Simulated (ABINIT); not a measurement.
# Beyond one shot: BAs (F-43m)

How far does self-consistency move the gap of BAs (F-43m)?

Calculated with ABINIT 10.8.3; PBE and many-body steps on it, plane waves.

**What was measured.**

- Gap 4.12 eV: direct gap from square of absorption coefficient, average of two samples; spectroscopic ellipsometry; 300 K; bulk crystal (CVT-grown opaque bulk crystals) (“Optical properties of cubic boron arsenide”, 2019, arxiv:1911.04914).

- Gap 1.82 eV: indirect optical gap from absorption edge; UV-visible absorption; 300 K; bulk crystal (single crystal grown by chemical vapor transport) (“Basic Physical Properties of Cubic Boron Arsenide”, 2019, arxiv:1911.11281).

- Gap 2.02 eV: indirect gap from square root of absorption coefficient, average of three samples; transmission and reflection spectroscopy; 300 K; bulk crystal (CVT-grown platelets about 10 um thick) (“Optical properties of cubic boron arsenide”, 2019, arxiv:1911.04914).

This is a report of a sequence of runs, with most program output left out.

## (1) The structure

Symmetry: F-43m, No. 216, cubic system. Conventional cell: a = 4.777 Å, b = 4.777 Å, c = 4.777 Å, α = 90.00°, β = 90.00°, γ = 90.00°. Nearest to B lie 4 As at 2.07 Å. Nearest to As lie 4 B at 2.07 Å. Farther neighbours are not listed.

The cell and positions come from the Crystallography Open Database and are kept as given unless a step says otherwise.

## (2) Empty states on the mesh, 4×4×4 mesh, 110 bands

This step: ABINIT 10.8.3; DFT, PBE, plane waves, norm-conserving pseudopotentials.

The sums over transitions need many empty states on a uniform mesh; this step solves for them.

run.abi reads:

```
acell 3*1.0 Angstrom
rprim 
  -0.000000000000 2.388500000000 2.388500000000
  2.388500000000 -0.000000000000 2.388500000000
  2.388500000000 2.388500000000 -0.000000000000
ntypat 2
znucl 5 33
natom 2
typat 1 2
xred 
  0.000000000000 0.000000000000 0.000000000000
  0.250000000000 0.250000000000 0.250000000000
pp_dirpath "pseudos"
pseudos "B.upf, As.upf"
ecut 44
ngkpt 4 4 4
nshiftk 1
shiftk 0 0 0
kptopt 1
chksymbreak 0
irdden 1
istwfk *1
nband 110
prtvol 0
optdriver 6
gwr_task "HDIAGO"
paral_kgb 0
occopt 1
indata_prefix "in"
outdata_prefix "out"
tmpdata_prefix "tmp"
```

Started as:

```
OMP_NUM_THREADS=1 mpirun -n 8 abinit run.abi > log
```

Run time: 17 s. Hardware: 8 MPI ranks of Arm Neoverse V1, shared host; peak memory 3.3 GiB.

Numbers from this step:

```yaml
gap: 1.453 eV
k_of_the_valence_top: 0, 0, 0
k_of_the_conduction_bottom: 0.5, 0.5, 0
least_direct_gap: 3.289 eV
k_points_computed: 8
lowest_point_of_the_top_converged_band_above_the_valence_top: 112.2428 eV
```

On this mesh the gap is 1.453 eV.

The density comes from a self-consistent run that is not shown.

## (3) Screening, 4×4×4 mesh, 102 bands, screening to 190.5 eV

The RPA dielectric matrix is built and inverted for each q.

This step: RPA screening on PBE, plane waves, norm-conserving pseudopotentials.

run.abi: that of step 2 with these lines changed.

```diff
@@ -20,10 +20,11 @@
 chksymbreak 0
-irdden 1
 istwfk *1
-nband 110
-prtvol 0
-optdriver 6
-gwr_task "HDIAGO"
-paral_kgb 0
 occopt 1
+irdwfk 1
+optdriver 3
+nband 102
+ecuteps 7
+inclvkb 2
+awtr 1
+symchi 1
 indata_prefix "in"
```

It took 13 s on 8 MPI ranks; peak memory 1.1 GiB; 1.7 min of CPU time.

Numbers from this step:

```yaml
eps_infinity_with_local_fields_on_this_mesh_along_the_program_s_q_direction: 13.99
the_same_without_local_fields: 15.30
plasma_frequency: 36.27 eV
plane_waves_in_the_screening_matrix: 169
```

Local fields lower ε∞ by 9 %. On a Γ-centred mesh this coarse the value itself is usually too large, while a short band sum pulls it down.

## (4) G0W0

The self-energy is evaluated for the states that the input lists, and the levels follow from it, in one-shot runs by the linearised quasiparticle equation.

This step: G0W0 on PBE, plane waves, norm-conserving pseudopotentials.

run.abi: that of step 3 with these lines changed.

```diff
@@ -23,8 +23,17 @@
 irdwfk 1
-optdriver 3
+optdriver 4
 nband 102
+gwcalctyp 0
+ecutsigx 44
+symsigma 1
+nkptgw 2
+kptgw 
+  0.0000000000 0.0000000000 0.0000000000
+  0.5000000000 0.5000000000 0.0000000000
+bdgw 
+  11 16
+  12 15
 ecuteps 7
-inclvkb 2
-awtr 1
-symchi 1
+irdscr 1
+ppmodel 1
 indata_prefix "in"
```

Elapsed: 4.7 s, on 8 MPI ranks; peak memory 0.95 GiB.

This step gave:

```yaml
g0w0_gap_on_the_points_computed: 1.947 eV
starting_gap_on_the_mesh: 1.453 eV
k_of_the_valence_top: 0, 0, 0
k_of_the_conduction_bottom: 0.5, 0.5, 0
z_at_the_valence_top: 0.808
z_at_the_conduction_bottom: 0.818
least_direct_g0w0_gap_on_the_computed_points: 4.12 eV
```

The gap on the mesh goes from 1.45 eV to 1.95 eV, a correction of +0.49 eV.

## (5) QSGW, cycle 1

This step: QSGW on PBE, plane waves, norm-conserving pseudopotentials.

run.abi: that of step 4 with these lines changed.

```diff
@@ -25,12 +25,24 @@
 nband 102
-gwcalctyp 0
+gwcalctyp 28
 ecutsigx 44
-symsigma 1
-nkptgw 2
+symsigma 0
+nkptgw 8
 kptgw 
   0.0000000000 0.0000000000 0.0000000000
+  0.2500000000 0.0000000000 0.0000000000
+  0.5000000000 0.0000000000 0.0000000000
+  0.2500000000 0.2500000000 0.0000000000
+  0.5000000000 0.2500000000 0.0000000000
+  -0.2500000000 0.2500000000 0.0000000000
   0.5000000000 0.5000000000 0.0000000000
+  -0.2500000000 0.5000000000 0.2500000000
 bdgw 
-  11 16
-  12 15
+  11 23
+  11 23
+  11 23
+  11 23
+  11 23
+  11 23
+  11 23
+  11 23
 ecuteps 7
@@ -38,2 +50,3 @@
 ppmodel 1
+rhoqpmix 0.3
 indata_prefix "in"
```

Wall time 70 s (8 MPI ranks); peak memory 1.9 GiB.

Numbers from this step:

```yaml
quasiparticle_gap_on_the_mesh: 2.065 eV
gap_of_the_density_functional_on_the_mesh: 1.453 eV
k_of_the_valence_top: 0, 0, 0
k_of_the_conduction_bottom: 0.5, 0.5, 0
z_at_the_valence_top: 1
z_at_the_conduction_bottom: 1
least_direct_quasiparticle_gap_on_the_computed_points: 4.317 eV
```

Against G0W0 in ABINIT (4×4×4 mesh, 102 bands, screening to 190.5 eV, Godby-Needs plasmon pole), the gap moves by +0.118 eV.

## (6) Screening, 4×4×4 mesh, 102 bands, screening to 190.5 eV

This step: RPA screening on PBE, plane waves, norm-conserving pseudopotentials.

run.abi reads:

```
acell 3*1.0 Angstrom
rprim 
  -0.000000000000 2.388500000000 2.388500000000
  2.388500000000 -0.000000000000 2.388500000000
  2.388500000000 2.388500000000 -0.000000000000
ntypat 2
znucl 5 33
natom 2
typat 1 2
xred 
  0.000000000000 0.000000000000 0.000000000000
  0.250000000000 0.250000000000 0.250000000000
pp_dirpath "pseudos"
pseudos "B.upf, As.upf"
ecut 44
ngkpt 4 4 4
nshiftk 1
shiftk 0 0 0
kptopt 1
chksymbreak 0
istwfk *1
occopt 1
irdwfk 1
optdriver 3
nband 102
ecuteps 7
inclvkb 2
awtr 1
symchi 1
gwcalctyp 28
mbpt_sciss 0.998 eV
nqptdm 1
qptdm 
  0 0 0
indata_prefix "in"
outdata_prefix "out"
tmpdata_prefix "tmp"
```

The job ended after 3.7 s (8 MPI ranks; peak memory 0.93 GiB).

This step gave:

- ε∞ with local fields, on this mesh, along the program's q direction: 11.92
- the same without local fields: 12.90
- plasma frequency: 36.27 eV
- plane waves in the screening matrix: 169

This screening uses the functional's bands under a rigid shift, the mean opening of the cycle before.

## (7) Screening, 4×4×4 mesh, 102 bands, screening to 190.5 eV

This step: RPA screening on PBE from quasiparticle energies and orbitals, plane waves, norm-conserving pseudopotentials.

run.abi: that of step 6 with these lines changed.

```diff
@@ -29,7 +29,13 @@
 symchi 1
+irdqps 1
 gwcalctyp 28
-mbpt_sciss 0.998 eV
-nqptdm 1
+nqptdm 7
 qptdm 
-  0 0 0
+  0.2500000000 0.0000000000 0.0000000000
+  0.5000000000 0.0000000000 0.0000000000
+  0.2500000000 0.2500000000 0.0000000000
+  0.5000000000 0.2500000000 0.0000000000
+  -0.2500000000 0.2500000000 0.0000000000
+  0.5000000000 0.5000000000 0.0000000000
+  -0.2500000000 0.5000000000 0.2500000000
 indata_prefix "in"
```

mrgscr.stdin reads:

```
2
merged
q0_SCR
out_SCR
1
```

Started as:

```
OMP_NUM_THREADS=1 mpirun -n 8 abinit run.abi > log; mrgscr < mrgscr.stdin
```

It took 12 s on 8 MPI ranks; peak memory 1.1 GiB.

Numbers from this step:

```
plasma frequency                    : 36.27 eV
plane waves in the screening matrix : 169
```

This screening reads the quasiparticle levels of the cycle before.

## (8) QSGW, cycle 2

The corrected levels of the last cycle go back in.

This step: QSGW on PBE, plane waves, norm-conserving pseudopotentials.

run.abi: that of step 7 with these lines changed.

```diff
@@ -23,12 +23,10 @@
 irdwfk 1
-optdriver 3
+optdriver 4
 nband 102
-ecuteps 7
-inclvkb 2
-awtr 1
-symchi 1
-irdqps 1
 gwcalctyp 28
-nqptdm 7
-qptdm 
+ecutsigx 44
+symsigma 0
+nkptgw 8
+kptgw 
+  0.0000000000 0.0000000000 0.0000000000
   0.2500000000 0.0000000000 0.0000000000
@@ -40,2 +38,16 @@
   -0.2500000000 0.5000000000 0.2500000000
+bdgw 
+  11 23
+  11 23
+  11 23
+  11 23
+  11 23
+  11 23
+  11 23
+  11 23
+ecuteps 7
+irdscr 1
+ppmodel 1
+irdqps 1
+rhoqpmix 0.3
 indata_prefix "in"
```

Started as:

```
OMP_NUM_THREADS=1 mpirun -n 8 abinit run.abi > log
```

The job ended after 72 s (8 MPI ranks; peak memory 1.9 GiB).

This step gave:

```yaml
quasiparticle_gap_on_the_mesh: 2.095 eV
gap_of_the_density_functional_on_the_mesh: 1.453 eV
k_of_the_valence_top: 0, 0, 0
k_of_the_conduction_bottom: 0.5, 0.5, 0
least_direct_quasiparticle_gap_on_the_computed_points: 4.347 eV
```

Against the cycle before, the gap moves by +0.030 eV.

## (9) Screening, 4×4×4 mesh, 102 bands, screening to 190.5 eV

This step: RPA screening on PBE, plane waves, norm-conserving pseudopotentials.

run.abi reads:

```
acell 3*1.0 Angstrom
rprim 
  -0.000000000000 2.388500000000 2.388500000000
  2.388500000000 -0.000000000000 2.388500000000
  2.388500000000 2.388500000000 -0.000000000000
ntypat 2
znucl 5 33
natom 2
typat 1 2
xred 
  0.000000000000 0.000000000000 0.000000000000
  0.250000000000 0.250000000000 0.250000000000
pp_dirpath "pseudos"
pseudos "B.upf, As.upf"
ecut 44
ngkpt 4 4 4
nshiftk 1
shiftk 0 0 0
kptopt 1
chksymbreak 0
istwfk *1
occopt 1
irdwfk 1
optdriver 3
nband 102
ecuteps 7
inclvkb 2
awtr 1
symchi 1
gwcalctyp 28
mbpt_sciss 1.036 eV
nqptdm 1
qptdm 
  0 0 0
indata_prefix "in"
outdata_prefix "out"
tmpdata_prefix "tmp"
```

Elapsed: 3.7 s, on 8 MPI ranks; peak memory 0.93 GiB; 29 s of CPU time.

This step gave:

| Quantity | Value |
| --- | --- |
| ε∞ with local fields, on this mesh, along the program's q direction | 11.86 |
| the same without local fields | 12.83 |
| plasma frequency | 36.27 eV |
| plane waves in the screening matrix | 169 |

This screening uses the functional's bands under a rigid shift, the mean opening of the cycle before.

## (10) Screening, 4×4×4 mesh, 102 bands, screening to 190.5 eV

This step: RPA screening on PBE from quasiparticle energies and orbitals, plane waves, norm-conserving pseudopotentials.

run.abi: that of step 9 with these lines changed.

```diff
@@ -29,7 +29,13 @@
 symchi 1
+irdqps 1
 gwcalctyp 28
-mbpt_sciss 1.036 eV
-nqptdm 1
+nqptdm 7
 qptdm 
-  0 0 0
+  0.2500000000 0.0000000000 0.0000000000
+  0.5000000000 0.0000000000 0.0000000000
+  0.2500000000 0.2500000000 0.0000000000
+  0.5000000000 0.2500000000 0.0000000000
+  -0.2500000000 0.2500000000 0.0000000000
+  0.5000000000 0.5000000000 0.0000000000
+  -0.2500000000 0.5000000000 0.2500000000
 indata_prefix "in"
```

mrgscr.stdin is that of step 7.

Started as:

```
OMP_NUM_THREADS=1 mpirun -n 8 abinit run.abi > log; mrgscr < mrgscr.stdin
```

It took 12 s on 8 MPI ranks; peak memory 1.1 GiB; 92 s of CPU time.

This step gave:

```
plasma frequency                    : 36.27 eV
plane waves in the screening matrix : 169
```

This screening reads the quasiparticle levels of the cycle before.

## (11) QSGW, cycle 3

This step: QSGW on PBE, plane waves, norm-conserving pseudopotentials.

run.abi: that of step 10 with these lines changed.

```diff
@@ -23,12 +23,10 @@
 irdwfk 1
-optdriver 3
+optdriver 4
 nband 102
-ecuteps 7
-inclvkb 2
-awtr 1
-symchi 1
-irdqps 1
 gwcalctyp 28
-nqptdm 7
-qptdm 
+ecutsigx 44
+symsigma 0
+nkptgw 8
+kptgw 
+  0.0000000000 0.0000000000 0.0000000000
   0.2500000000 0.0000000000 0.0000000000
@@ -40,2 +38,16 @@
   -0.2500000000 0.5000000000 0.2500000000
+bdgw 
+  11 23
+  11 23
+  11 23
+  11 23
+  11 23
+  11 23
+  11 23
+  11 23
+ecuteps 7
+irdscr 1
+ppmodel 1
+irdqps 1
+rhoqpmix 0.3
 indata_prefix "in"
```

Started as:

```
OMP_NUM_THREADS=1 mpirun -n 8 abinit run.abi > log
```

Wall time 70 s (8 MPI ranks); peak memory 1.9 GiB.

Numbers from this step:

```yaml
quasiparticle_gap_on_the_mesh: 2.111 eV
gap_of_the_density_functional_on_the_mesh: 1.453 eV
k_of_the_valence_top: 0, 0, 0
k_of_the_conduction_bottom: 0.5, 0.5, 0
least_direct_quasiparticle_gap_on_the_computed_points: 4.361 eV
```

Against the cycle before, the gap moves by +0.016 eV.

## (12) Screening, 4×4×4 mesh, 102 bands, screening to 190.5 eV

This step: RPA screening on PBE, plane waves, norm-conserving pseudopotentials.

run.abi reads:

```
acell 3*1.0 Angstrom
rprim 
  -0.000000000000 2.388500000000 2.388500000000
  2.388500000000 -0.000000000000 2.388500000000
  2.388500000000 2.388500000000 -0.000000000000
ntypat 2
znucl 5 33
natom 2
typat 1 2
xred 
  0.000000000000 0.000000000000 0.000000000000
  0.250000000000 0.250000000000 0.250000000000
pp_dirpath "pseudos"
pseudos "B.upf, As.upf"
ecut 44
ngkpt 4 4 4
nshiftk 1
shiftk 0 0 0
kptopt 1
chksymbreak 0
istwfk *1
occopt 1
irdwfk 1
optdriver 3
nband 102
ecuteps 7
inclvkb 2
awtr 1
symchi 1
gwcalctyp 28
mbpt_sciss 1.053 eV
nqptdm 1
qptdm 
  0 0 0
indata_prefix "in"
outdata_prefix "out"
tmpdata_prefix "tmp"
```

The job ended after 3.7 s (8 MPI ranks; peak memory 0.93 GiB; 29 s of CPU time).

This step gave:

- ε∞ with local fields, on this mesh, along the program's q direction: 11.83
- the same without local fields: 12.80
- plasma frequency: 36.27 eV
- plane waves in the screening matrix: 169

This screening uses the functional's bands under a rigid shift, the mean opening of the cycle before.

## (13) Screening, 4×4×4 mesh, 102 bands, screening to 190.5 eV

This step: RPA screening on PBE from quasiparticle energies and orbitals, plane waves, norm-conserving pseudopotentials.

run.abi: that of step 12 with these lines changed.

```diff
@@ -29,7 +29,13 @@
 symchi 1
+irdqps 1
 gwcalctyp 28
-mbpt_sciss 1.053 eV
-nqptdm 1
+nqptdm 7
 qptdm 
-  0 0 0
+  0.2500000000 0.0000000000 0.0000000000
+  0.5000000000 0.0000000000 0.0000000000
+  0.2500000000 0.2500000000 0.0000000000
+  0.5000000000 0.2500000000 0.0000000000
+  -0.2500000000 0.2500000000 0.0000000000
+  0.5000000000 0.5000000000 0.0000000000
+  -0.2500000000 0.5000000000 0.2500000000
 indata_prefix "in"
```

mrgscr.stdin is that of step 10.

Started as:

```
OMP_NUM_THREADS=1 mpirun -n 8 abinit run.abi > log; mrgscr < mrgscr.stdin
```

It took 12 s on 8 MPI ranks; peak memory 1.1 GiB.

This step gave:

- plasma frequency: 36.27 eV
- plane waves in the screening matrix: 169

This screening reads the quasiparticle levels of the cycle before.

(Continued in part 2 of 2.)

[Paths, hosts, dates, memory and timing lines, banners, echoed tables and standing remarks are left out of the program output.]

[Logs are printed without paths, hosts, clocks, repeated set-up lines and the standing remarks that a program may print on its own settings, such as how far it seeks lower states.]

[Runs of the session that timed out or met a known fault of the program may be left out.]

[Hosts, paths, dates, database ids (printed as entryN), source tags and the programs' standing remarks are cut or masked in the printed files.]

[G0W0 gaps are taken among the corrected bands and points alone; a level outside them can change the order at an edge.]

[Where the unnamed code stands beside ABINIT at settings called matched, ABINIT's density can come from a denser mesh and the files from another edition; pairs whose starting gaps differed by over 0.03 eV were left out, so agreement reads better than it is.]
